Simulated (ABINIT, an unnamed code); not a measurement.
**Quasiparticle gap of B2O3 (Cmc2_1) in ABINIT**

Aim: the G0W0 gap of B2O3 (Cmc2_1) on LDA, step by step.

Method: LDA and many-body steps on it, plane waves, in ABINIT 10.8.3.

## 1. Set-up

It takes space group Cmc2_1 (No. 36, orthorhombic). The conventional cell has a = 7.817 Å, b = 4.618 Å, c = 4.133 Å, α = 90.00°, β = 90.00°, γ = 90.00°. Nearest to B lie 4 O at 1.38 to 1.51 Å. Nearest to O lie 2 B at 1.38 Å. Nearest to O lie 3 B at 1.50 to 1.51 Å. Farther neighbours and most contacts between anions are not listed.

The cell and positions are those that the Materials Project relaxed with its own functionals (PBE, PBE+U or r2SCAN), kept fixed.

## 2. Ground state

This step: ABINIT 10.8.3; DFT, LDA, plane waves, norm-conserving pseudopotentials.

The ground-state density comes first.

File run.abi:

```
acell 3*1.0 Angstrom
rprim 
  3.908652957500 -2.309224812200 0.000000000000
  3.908652957500 2.309224812200 0.000000000000
  0.000000000000 0.000000000000 4.133428500000
ntypat 2
znucl 5 8
natom 10
typat 1 1 1 1 2 2 2 2 2 2
xred 
  0.324448730000 0.005559930000 0.432205470000
  0.675551270000 0.994440070000 0.932205470000
  0.005559930000 0.324448730000 0.932205470000
  0.994440070000 0.675551270000 0.432205470000
  0.245118930000 0.754881070000 0.499814370000
  0.754881070000 0.245118930000 0.999814370000
  0.660523020000 0.921122190000 0.581586350000
  0.339476980000 0.078877810000 0.081586350000
  0.921122190000 0.660523020000 0.081586350000
  0.078877810000 0.339476980000 0.581586350000
pp_dirpath "pseudos"
pseudos "B.upf, O.upf"
ecut 36
ngkpt 6 6 6
nshiftk 1
shiftk 0 0 0
kptopt 1
chksymbreak 0
nband 33
occopt 1
tolvrs 1e-10
nstep 60
prtwf 0
optforces 0
optstress 0
indata_prefix "in"
outdata_prefix "out"
tmpdata_prefix "tmp"
```

Launch:

```
$ OMP_NUM_THREADS=1 mpirun -n 4 abinit run.abi > log
```

Numbers of over 12 decimals in the logs are rounded to 6 here.

Output:

```text
.Version 10.8.3 of ABINIT. v10.8.2 released Aug 2026.

 Symmetries : space group Cm c 2_1 (# 36); Bravais oC (1-face-center ortho.)
================================================================================
 Values of the parameters that define the memory need of the present run
     intxc =       0    ionmov =       0      iscf =       7    lmnmax =       5
     lnmax =       5     mgfft =      48  mpssoang =       3    mqgrid =    3001
     natom =      10  nloc_mem =       1    nspden =       1   nspinor =       1
    nsppol =       1      nsym =       4    n1xccc =    2501    ntypat =       2
    occopt =       1   xclevel =       1
-    mband =          33        mffmem =           1         mkmem =          13
       mpw =        5220          nfft =      103680          nkpt =          52
================================================================================
  Rough estimation (10% accuracy) of disk space for files :
================================================================================

--------------------------------------------------------------------------------
------------- Echo of variables that govern the present computation ------------
--------------------------------------------------------------------------------
 -outvars: echo values of preprocessed input variables --------
            acell      1.8897261259E+00  1.8897261259E+00  1.8897261259E+00 Bohr

      chksymbreak           0
             ecut      3.60000000E+01 Hartree
-          fftalg         312

              ixc       -1012
              kpt      0.00000000E+00  0.00000000E+00  0.00000000E+00
                       1.66666667E-01  0.00000000E+00  0.00000000E+00
                       3.33333333E-01  0.00000000E+00  0.00000000E+00
                       5.00000000E-01  0.00000000E+00  0.00000000E+00
                       1.66666667E-01  1.66666667E-01  0.00000000E+00
                       3.33333333E-01  1.66666667E-01  0.00000000E+00
                       5.00000000E-01  1.66666667E-01  0.00000000E+00
                      -3.33333333E-01  1.66666667E-01  0.00000000E+00
                      -1.66666667E-01  1.66666667E-01  0.00000000E+00
   [... 39 further rows ...]
                       3.33333333E-01  3.33333333E-01  5.00000000E-01
                       5.00000000E-01  3.33333333E-01  5.00000000E-01
                       outvar_i_n : Printing only first  50 k-points.
         kptrlatt        6    0    0      0    6    0      0    0    6
          kptrlen      4.68662870E+01
P           mkmem          13
            natom          10
            nband          33
            ngfft          48      48      45
             nkpt          52
            nstep          60
             nsym           4
           ntypat           2
              occ      2.000000  2.000000  2.000000  2.000000  2.000000  2.000000
                       2.000000  2.000000  2.000000  2.000000  2.000000  2.000000
                       2.000000  2.000000  2.000000  2.000000  2.000000  2.000000
                       2.000000  2.000000  2.000000  2.000000  2.000000  2.000000
                       0.000000  0.000000  0.000000  0.000000  0.000000  0.000000
[...]
optforces           0
        optstress           0
            prtwf           0
            rprim      3.9086529575E+00 -2.3092248122E+00  0.0000000000E+00
[...]
spgroup          36

           tolvrs      1.00000000E-10

             xred      3.2444873000E-01  5.5599300000E-03  4.3220547000E-01
[...]
znucl        5.00000    8.00000

================================================================================

 chkinp: Checking input parameters for consistency.

================================================================================
== DATASET  1 ==================================================================
-   mpi_nproc: 4, omp_nthreads: 1 (-1 if OMP is not activated)

--- !DatasetInfo
iteration_state: {dtset: 1, }
dimensions: {natom: 10, nkpt: 52, mband: 33, nsppol: 1, nspinor: 1, nspden: 1, mpw: 5220, }
cutoff_energies: {ecut:  36.0, pawecutdg:  -1.0, }
electrons: {nelect:   4.80000000E+01, charge:   0.00000000E+00, occopt:   1.00000000E+00, tsmear:   1.00000000E-02, }

 Real(R)+Recip(G) space primitive vectors, cartesian coordinates (Bohr,Bohr^-1):
 R(1)=  7.3862836 -4.3638025  0.0000000  G(1)=  0.0676930 -0.1145790  0.0000000
 R(2)=  7.3862836  4.3638025  0.0000000  G(2)=  0.0676930  0.1145790  0.0000000
 R(3)=  0.0000000  0.0000000  7.8110478  G(3)=  0.0000000  0.0000000  0.1280238
 Unit cell volume ucvol=  5.0353580E+02 bohr^3
 Angles (23,13,12)=  9.00000000E+01  9.00000000E+01  6.11490279E+01 degrees

 getcut: wavevector=  0.0000  0.0000  0.0000  ngfft=  48  48  45
         ecut(hartree)=     36.000   => boxcut(ratio)=   2.07192

--- Pseudopotential description ------------------------------------------------
- B Generated using ONCVPSP code by D. R. Hamann
-  5.00000   3.00000  180309                  znucl, zion, pspdat
12 -1012 1 -1 1498                            pspcod,pspxc,lmax,lloc,mmax
     nproj     2     2     0
  pspatm : epsatm=    3.19369156
         --- l  ekb(1:nproj) -->
[...]
pspatm: atomic psp has been read  and splines computed

- O Generated using ONCVPSP code by D. R. Hamann
-  8.00000   6.00000  201201                  znucl, zion, pspdat
12 -1012 2 -1 926                             pspcod,pspxc,lmax,lloc,mmax
     nproj     2     2     1
  pspatm : epsatm=    6.27558587
         --- l  ekb(1:nproj) -->
[...]
2   -1.033686
 pspatm: atomic psp has been read  and splines computed

   2.42055751E+03                                ecore*ucvol(ha*bohr**3)
--------------------------------------------------------------------------------

_setup2: Arith. and geom. avg. npw (full set) are    5194.921    5194.910

================================================================================

--- !BeginCycle
iteration_state: {dtset: 1, }
solver: {iscf: 7, nstep: 60, nline: 4, wfoptalg: 0, }
tolerances: {tolvrs: 1.00E-10, }

     iter   Etot(hartree)      deltaE(h)  residm     vres2
 ETOT  1  -110.96869546548    -1.110E+02 9.665E-02 6.837E+02
 ETOT  2  -111.08067289934    -1.120E-01 1.999E-02 5.198E+02
 ETOT  3  -111.31258416759    -2.319E-01 9.511E-03 7.012E+00
 ETOT  4  -111.31447830163    -1.894E-03 5.284E-03 9.852E-01
 ETOT  5  -111.31477742217    -2.991E-04 1.344E-03 7.458E-02
 ETOT  6  -111.31479200591    -1.458E-05 1.305E-03 4.170E-04
 ETOT  7  -111.31479204614    -4.023E-08 8.517E-04 8.073E-05
 ETOT  8  -111.31479205550    -9.358E-09 7.458E-04 8.252E-06
 ETOT  9  -111.31479205677    -1.271E-09 4.494E-04 7.712E-08
 ETOT 10  -111.31479205678    -1.086E-11 3.808E-04 2.284E-09
 ETOT 11  -111.31479205678    -4.263E-14 3.057E-04 7.737E-11

 At SCF step   11       vres2   =  7.74E-11 < tolvrs=  1.00E-10 =>converged.

--- !ResultsGS
iteration_state: {dtset: 1, }
comment   : Summary of ground state results
lattice_vectors:
- [  7.3862836,  -4.3638025,   0.0000000, ]
- [  7.3862836,   4.3638025,   0.0000000, ]
- [  0.0000000,   0.0000000,   7.8110478, ]
lattice_lengths: [   8.57904,    8.57904,    7.81105, ]
lattice_angles: [ 90.000,  90.000,  61.149, ] # degrees, (23, 13, 12)
lattice_volume:   5.0353580E+02
convergence: {deltae: -4.263E-14, res2:  7.737E-11, residm:  3.057E-04, diffor:  0.000E+00, }
etotal    :  -1.11314792E+02
entropy   :   0.00000000E+00
fermie    :   1.05660548E-01
cartesian_stress_tensor: null
pressure_GPa: null
xred      :
- [  3.2445E-01,   5.5599E-03,   4.3221E-01,  B]
- [  6.7555E-01,   9.9444E-01,   9.3221E-01,  B]
- [  5.5599E-03,   3.2445E-01,   9.3221E-01,  B]
- [  9.9444E-01,   6.7555E-01,   4.3221E-01,  B]
- [  2.4512E-01,   7.5488E-01,   4.9981E-01,  O]
- [  7.5488E-01,   2.4512E-01,   9.9981E-01,  O]
- [  6.6052E-01,   9.2112E-01,   5.8159E-01,  O]
- [  3.3948E-01,   7.8878E-02,   8.1586E-02,  O]
- [  9.2112E-01,   6.6052E-01,   8.1586E-02,  O]
- [  7.8878E-02,   3.3948E-01,   5.8159E-01,  O]
cartesian_forces: null
force_length_stats: {min: null, max: null, mean: null, }

 Integrated electronic density in atomic spheres:
 ------------------------------------------------
 Atom  Sphere_radius  Integrated_density
[...]
================================================================================

 ----iterations are completed or convergence reached----

 Mean square residual over all n,k,spin=   17.622E-07; max=  30.572E-05
 reduced coordinates (array xred) for   10 atoms
[...]
0.754881070000      0.245118930000      0.999814370000
       0.660523020000      0.921122190000      0.581586350000
       0.339476980000      0.078877810000      0.081586350000
       0.921122190000      0.660523020000      0.081586350000
       0.078877810000      0.339476980000      0.581586350000
 rms dE/dt=  0.0000E+00; max dE/dt=  0.0000E+00; dE/dt below (all hartree)
    1       0.000000000000      0.000000000000      0.000000000000
    2       0.000000000000      0.000000000000      0.000000000000
    3       0.000000000000      0.000000000000      0.000000000000
    4       0.000000000000      0.000000000000      0.000000000000
    5       0.000000000000      0.000000000000      0.000000000000
    6       0.000000000000      0.000000000000      0.000000000000
    7       0.000000000000      0.000000000000      0.000000000000
    8       0.000000000000      0.000000000000      0.000000000000
    9       0.000000000000      0.000000000000      0.000000000000
   10       0.000000000000      0.000000000000      0.000000000000

 cartesian coordinates (angstrom) at end:
[...]
6      3.908653    -1.177155     4.132661
    7      6.182102     0.601782     2.403946
    8      1.635204    -0.601782     0.337231
    9      6.182102    -0.601782     0.337231
   10      1.635204     0.601782     2.403946
 length scales=  1.889726125908  1.889726125908  1.889726125908 bohr
              =  1.000000000000  1.000000000000  1.000000000000 angstroms
 prteigrs : about to open file out_EIG
 Fermi (or HOMO) energy (hartree) =   0.10566   Average Vxc (hartree)=  -0.43146
 Eigenvalues (hartree) for nkpt=  52  k points:
 kpt#   1, nband= 33, wtk=  0.00463, kpt=  0.0000  0.0000  0.0000 (reduced coord)
  -0.69597   -0.58491   -0.58039   -0.57191   -0.53952   -0.53546   -0.26114   -0.24631
  -0.23927   -0.18659   -0.16681   -0.14537   -0.10812   -0.10397   -0.07291   -0.04546
   0.03750    0.03837    0.04877    0.05233    0.05254    0.08144    0.09392    0.09495
   0.41562    0.43497    0.45461    0.48510    0.49308    0.53790    0.55290    0.56659
   0.58490
 prteigrs : prtvol=0 or 1, do not print more k-points.

--- !EnergyTerms
iteration_state     : {dtset: 1, }
comment             : Components of total free energy in Hartree
kinetic             :  7.62327728460441E+01
hartree             :  3.01282435242574E+01
xc                  : -2.99979851016497E+01
Ewald energy        : -8.09640400273485E+01
psp_core            :  4.80712096805228E+00
local_psp           : -9.46279446035476E+01
non_local_psp       : -1.68929596625887E+01
total_energy        : -1.11314792056781E+02
total_energy_eV     : -3.02902980154812E+03
band_energy         : -9.22899104379074E+00

== END DATASET(S) ==============================================================
================================================================================

 -outvars: echo values of variables after computation  --------
           etotal     -1.1131479206E+02
            nband          33
             nkpt          52
          spgroup          36
 [... the other variables as echoed above ...]

 Calculation completed.
```

Run time: 79 s. Hardware: 4 MPI ranks of Arm Neoverse V2, shared host; peak memory 0.47 GiB.

This step gave:

* total energy: -3029.0298 eV
* gap: 8.434 eV
* k of the valence top: -0.1667, 0.1667, 0.3333
* k of the conduction bottom: 0, 0, 0
* least direct gap: 8.726 eV

The gap is indirect, with the least direct gap 0.29 eV higher.

(Part 1 of 3 ends here.)

[Paths, hosts, dates, memory and timing lines, banners, echoed tables and standing remarks are left out of the program output.]

[Logs are printed without paths, hosts, clocks, repeated set-up lines and the standing remarks that a program may print on its own settings, such as how far it seeks lower states.]

[Runs of the session that timed out or met a known fault of the program may be left out.]

[Hosts, paths, dates, database ids (printed as entryN), source tags and the programs' standing remarks are cut or masked in the printed files.]

[G0W0 gaps are taken among the corrected bands and points alone; a level outside them can change the order at an edge.]

[Where the unnamed code stands beside ABINIT at settings called matched, ABINIT's density can come from a denser mesh and the files from another edition; pairs whose starting gaps differed by over 0.03 eV were left out, so agreement reads better than it is.]
